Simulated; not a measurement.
# Mg_In (+1) in a 54-atom cell of InP (F-43m)

How does the lattice of InP (F-43m) respond to Mg_In at charge +1, and which states lie at the filling edge? The model is a cell of 54 host atoms with 1 In taken out and 1 Mg put in.

Main program and level: unnamed code; plane-wave PAW DFT, r2SCAN and HSE06; relaxation and single points of a defect supercell at fixed charge in a uniform background.

Most raw output is cut from this account.

In doubt: the hybrid run may have settled on a false gap or state (step 4), so the values of those runs are not to be relied on.

### 1. The starting structure

The cell holds 54 atoms: 26 In, 27 P and 1 Mg. Its edges and angles: a = 12.532 Å, b = 12.532 Å, c = 12.532 Å, α = 60.0°, β = 60.0°, γ = 60.0°. It derives from InP (space group F-43m). Nearest the centre at fractional (0.333, 0.667, 0.667): Mg35 at 0.00 Å, P34 at 2.56 Å, P18 at 2.56 Å, P36 at 2.56 Å, P30 at 2.56 Å, In5 at 4.18 Å, In17 at 4.18 Å, In23 at 4.18 Å. The cell carries charge +1.

Structure file:

```xyz
54
Lattice="0.0000 8.8613 8.8613 8.8613 0.0000 8.8613 8.8613 8.8613 0.0000" Properties=species:S:1:pos:R:3 pbc="T T T"
In    0.0000    0.0000    0.0000
P     1.4768    1.4768    1.4768
In    2.9537    2.9537    0.0000
P     4.4307    4.4307    1.4768
In    5.9076    5.9076    0.0000
P     7.3844    7.3844    1.4768
In    2.9537    0.0000    2.9537
P     4.4307    1.4768    4.4307
In    5.9075    2.9537    2.9537
P     7.3845    4.4307    4.4307
In    8.8613    5.9076    2.9537
P    10.3383    7.3844    4.4307
In    5.9076    0.0000    5.9076
P     7.3844    1.4768    7.3844
In    8.8613    2.9537    5.9076
P    10.3383    4.4307    7.3844
In   11.8152    5.9076    5.9076
P    13.2920    7.3844    7.3844
In    0.0000    2.9537    2.9537
P     1.4768    4.4307    4.4307
In    2.9537    5.9075    2.9537
P     4.4307    7.3845    4.4307
In    5.9076    8.8613    2.9537
P     7.3844   10.3383    4.4307
In    2.9537    2.9537    5.9075
P     4.4307    4.4307    7.3845
In    5.9075    5.9075    5.9075
P     7.3845    7.3845    7.3845
In    8.8613    8.8613    5.9075
P    10.3383   10.3383    7.3845
In    5.9076    2.9537    8.8613
P     7.3844    4.4307   10.3383
In    8.8613    5.9075    8.8613
P    10.3383    7.3845   10.3383
Mg   11.8152    8.8613    8.8613
P    13.2920   10.3383   10.3383
In    0.0000    5.9076    5.9076
P     1.4768    7.3844    7.3844
In    2.9537    8.8613    5.9076
P     4.4307   10.3383    7.3844
In    5.9076   11.8152    5.9076
P     7.3844   13.2920    7.3844
In    2.9537    5.9076    8.8613
P     4.4307    7.3844   10.3383
In    5.9075    8.8613    8.8613
P     7.3845   10.3383   10.3383
In    8.8613   11.8152    8.8613
P    10.3383   13.2920   10.3383
In    5.9076    5.9076   11.8152
P     7.3844    7.3844   13.2920
In    8.8613    8.8613   11.8152
P    10.3383   10.3383   13.2920
In   11.8152   11.8152   11.8152
P    13.2920   13.2920   13.2920
```

The host's dielectric constants go in as inputs: 11.88 for the electrons alone, 14.87 with the ions, computed on the host (DFPT, PBEsol).

The cell's shortest repeat is 12.5 Å.

### 2. Relaxation, r2SCAN

Random displacements of about 0.05 Å break the site symmetry at the start, so that the relaxation can reach a distorted minimum if there is one. Forces are taken on a 2×2×2 shifted mesh. The cell holds 1 electron fewer than the neutral one, with a uniform background that keeps it neutral on the whole.

qp1.relax/input.yaml

```yaml
crystal:
  lattice:
    - [0.0, 2.95377733, 2.95377733]
    - [2.95377733, 0.0, 2.95377733]
    - [2.95377733, 2.95377733, 0.0]
  atoms:
    - { symbol: In, position: [0.0, 0.0, 0.0] }
    - { symbol: P, position: [0.25, 0.25, 0.25] }
  supercell: [3, 3, 3]
  defects: [{ substitution: { at: 34, symbol: Mg } }]
total_charge: 1
basis:
  ecutwfc: 500
  xc_grid: 2
hamiltonian:
  xc: r2scan
  pseudopotentials: { kind: paw, paw: { folder: soft_1 } }
kpoints:
  mp_grid: { grid: [2, 2, 2], shift: [0.5, 0.5, 0.5] }
scf:
  occupations: { method: fixed }
  max_iter: 80
output:
  forces: true
  charged_corrections:
    epsilon: 11.88
    static_epsilon: 14.87
    defect_position: [0.333333, 0.666667, 0.666667]
relax:
  f_tol: 0.02
  max_steps: 60
  random_displacement: { amplitude: 0.05, seed: 8074 }
checkpoint:
  write: "../qp1.relax.run"
  compress: false
  write_wavefunctions: true
  write_every: 100000
```

Run with:

```bash
> dft run input.yaml --threads 32 --pin off --max-ram 84787MiB --backend cuda --events-out ev --progress --plain --runs-dir out --max-vram 78GiB
```

Wall time 11 s (1 × NVIDIA GB200 with 32 threads of Arm Neoverse V2, shared host); peak memory 3.5 GiB.

Relaxation path:

| step | energy less that of the first step (eV) | largest force component (eV/Å) |
| --- | --- | --- |
| 1 | 0.0000 | 0.7701 |
| 2 | -0.4895 | 0.4103 |
| 3 | -0.6572 | 0.1007 |
| 4 | -0.6609 | 0.0299 |
| 5 | -0.6614 | 0.0075 |
| 6 | -0.6614 | 0.0044 |

The atoms that moved most (Å, from the sites as typed, ahead of the random displacement, the mean shift of all atoms taken out):

| atom | dx | dy | dz | length |
| --- | --- | --- | --- | --- |
| P36 | -0.029 | -0.025 | -0.028 | 0.047 |
| In53 | 0.033 | -0.016 | -0.013 | 0.039 |
| In31 | -0.013 | -0.016 | 0.032 | 0.039 |
| In23 | -0.014 | 0.032 | -0.014 | 0.038 |
| In17 | 0.026 | 0.015 | 0.017 | 0.035 |
| In33 | 0.017 | 0.015 | 0.026 | 0.034 |
| In29 | 0.017 | 0.023 | 0.017 | 0.034 |
| In13 | -0.011 | -0.019 | 0.020 | 0.030 |

The largest force component ends at 0.0044 eV/Å, within the tolerance of 0.02 eV/Å. The energy fell by 0.66 eV, counted from the randomly displaced start.

Neighbours of Mg35 at the end:

| atom | distance (Å) |
| --- | --- |
| P36 | 2.510 |
| P18 | 2.536 |
| P34 | 2.537 |
| P30 | 2.546 |
| In21 | 4.153 |
| In5 | 4.154 |
| In33 | 4.154 |
| In23 | 4.155 |
| In17 | 4.155 |
| In51 | 4.155 |
| In13 | 4.155 |
| In29 | 4.156 |
| In47 | 4.157 |
| In25 | 4.157 |
| In53 | 4.157 |
| In31 | 4.157 |

### 3. Single point

This run also reports how far each state near the gap is spread.

qp1.semi/input.yaml

```yaml
crystal:
  checkpoint: "../qp1.relax.run"
  host: checkpoint
total_charge: 1
basis:
  ecutwfc: 500
  xc_grid: 2
hamiltonian:
  xc: r2scan
  pseudopotentials: { kind: paw, paw: { folder: soft_1 } }
kpoints:
  mp_grid: { grid: [2, 2, 2], shift: [0.5, 0.5, 0.5] }
scf:
  occupations: { method: fixed }
  max_iter: 80
output:
  forces: true
  charged_corrections:
    epsilon: 11.88
    static_epsilon: 14.87
    defect_position: [0.333333, 0.666667, 0.666667]
  eigenvalues: true
  eigenstates: { localisation: true }
checkpoint:
  read: "../qp1.relax.run"
  write: "../qp1.semi.run"
  compress: false
  write_wavefunctions: false
  write_every: 100000
```

Elapsed: 3.2 s, on 1 × NVIDIA GB200 with 32 threads; peak memory 2.2 GiB; 32 s of CPU time.

States next to the filling edge at the first k-point, on the run's own zero (eigenstates.tsv). The participation number counts the atoms that a state is spread over, of 54; bands count from 0.

| spin | band | energy (eV) | occupation | participation | largest share on | share |
| --- | --- | --- | --- | --- | --- | --- |
| both | 235 | 5.649 | 2.00 | 36.3 | P6 | 0.04 |
| both | 236 | 5.699 | 2.00 | 31.5 | P18 | 0.08 |
| both | 237 | 5.700 | 2.00 | 31.1 | P30 | 0.09 |
| both | 238 | 5.890 | 2.00 | 36.3 | P18 | 0.06 |
| both | 239 | 5.895 | 2.00 | 36.7 | P30 | 0.07 |
| both | 240 | 6.338 | 2.00 | 37.9 | P18 | 0.05 |
| both | 241 | 6.342 | 0.00 | 37.9 | P30 | 0.05 |
| both | 242 | 8.090 | 0.00 | 51.1 | P44 | 0.03 |
| both | 243 | 8.325 | 0.00 | 52.5 | In37 | 0.02 |
| both | 244 | 8.580 | 0.00 | 48.6 | In37 | 0.04 |
| both | 245 | 8.776 | 0.00 | 49.9 | In43 | 0.03 |

### 4. Single point on the relaxed structure, HSE06

Exact exchange opens the gap and lessens the self-interaction that spreads bound carriers; this run is a single point, since a relaxation would cost many times more. This run also reports how far each state near the gap is spread.

qp1.hybm/input.yaml, as its differences from qp1.semi/input.yaml of step 3:

```diff
@@ -5,6 +5,6 @@
 basis:
-  ecutwfc: 500
+  ecutwfc: 420
   xc_grid: 2
 hamiltonian:
-  xc: r2scan
+  xc: hse06
   pseudopotentials: { kind: paw, paw: { folder: soft_1 } }
@@ -24,4 +24,3 @@
 checkpoint:
-  read: "../qp1.relax.run"
-  write: "../qp1.semi.run"
+  write: "../qp1.hybm.run"
   compress: false
```

The job ended after 28 s (1 × NVIDIA GB200 with 32 threads; peak memory 4.5 GiB; 2.3 min of CPU time).

Under HSE06 at a 2×2×2 shifted mesh the largest force component on this structure is 0.02 eV/Å.

From the caveats of place-levels on the HSE06 run of this state at a 2×2×2 shifted mesh, each cut to its opening words:

- charge +1: how wide its charge is, is not read beside other atoms or cores, and a band state would take no correction
- charge +1: a band-filling correction moves a carrier to the host's band edge, which changes its energy by -0.246 eV
- charge +1: filled levels lie above empty ones at the fixed electron count
- charge +1: flagged: frontier gap under zero transfer term shift

### 5. Outcome

```yaml
charge: +1
total_moment: none, the run has no spin polarisation
energy_gained_in_the_first_finished_relaxation_of_this_state_as_set_up: 0.66 eV, from the randomly displaced start
largest_displacement_from_the_ideal_sites_r2scan: 0.05 Å
neighbours_of_mg35_r2scan: P 2.51, P 2.54, P 2.54, P 2.55, In 4.15, In 4.15, In 4.15, In 4.15, In 4.15, In 4.16, In 4.16, In 4.16, In 4.16, In 4.16 Å
move_of_mg35_off_its_site: 0.00 Å
states_at_the_filling_edge_r2scan_2x2x2_shifted_mesh: highest filled above lowest empty
states_at_the_filling_edge_hse06_2x2x2_shifted_mesh: highest filled above lowest empty
```

In words: At charge +1 the cell relaxes by 0.66 eV from its start (a figure that depends in part on that start) in its first finished relaxation; after the last one (r2SCAN) atoms stand up to 0.05 Å from the ideal sites. place-levels (HSE06) holds charge +1 at 0 μB (lowest) and 2 μB (0.05 eV over the lowest), and puts (+1/0) at 0.00 eV (with band filling) (no change of the lowest state) above the valence top, with a gap of 1.34 eV. The energy fell by 0.661 eV from the randomly displaced start; against the sites as typed, P36 ends farthest off, by 0.05 Å, once the mean shift is taken out. Under r2SCAN at a 2×2×2 shifted mesh, the highest filled level lies above the lowest empty one, over k-points or spin channels, which fixed occupations don't describe. Under r2SCAN at a 2×2×2 shifted mesh, the place-levels run that reads this state adds a band-filling term of -0.29 eV, which it does where it finds carriers beyond a band edge of the host. Under HSE06 at a 2×2×2 shifted mesh, the highest filled level lies above the lowest empty one, over k-points or spin channels, which fixed occupations don't describe. Under HSE06 at a 2×2×2 shifted mesh, the place-levels run that reads this state adds a band-filling term of -0.25 eV, which it does where it finds carriers beyond a band edge of the host. Limits (r2SCAN results): r2SCAN makes the gap too small and tends to spread out bound carriers; spin–orbit coupling, which can matter with heavy atoms, is left out.

[Logs are printed without paths, hosts, clocks, repeated set-up lines and the standing remarks that a program may print on its own settings, such as how far it seeks lower states.]

[Hosts, paths, dates, database ids (printed as entryN), source tags and the programs' standing remarks are cut or masked in the printed files.]

[A defect's name tells the site on which it was built; relaxed atoms can leave that site.]

[For some hosts the program warned that the k-mesh of the response run may be too coarse for force constants and the static dielectric constant; such warnings are not shown here.]
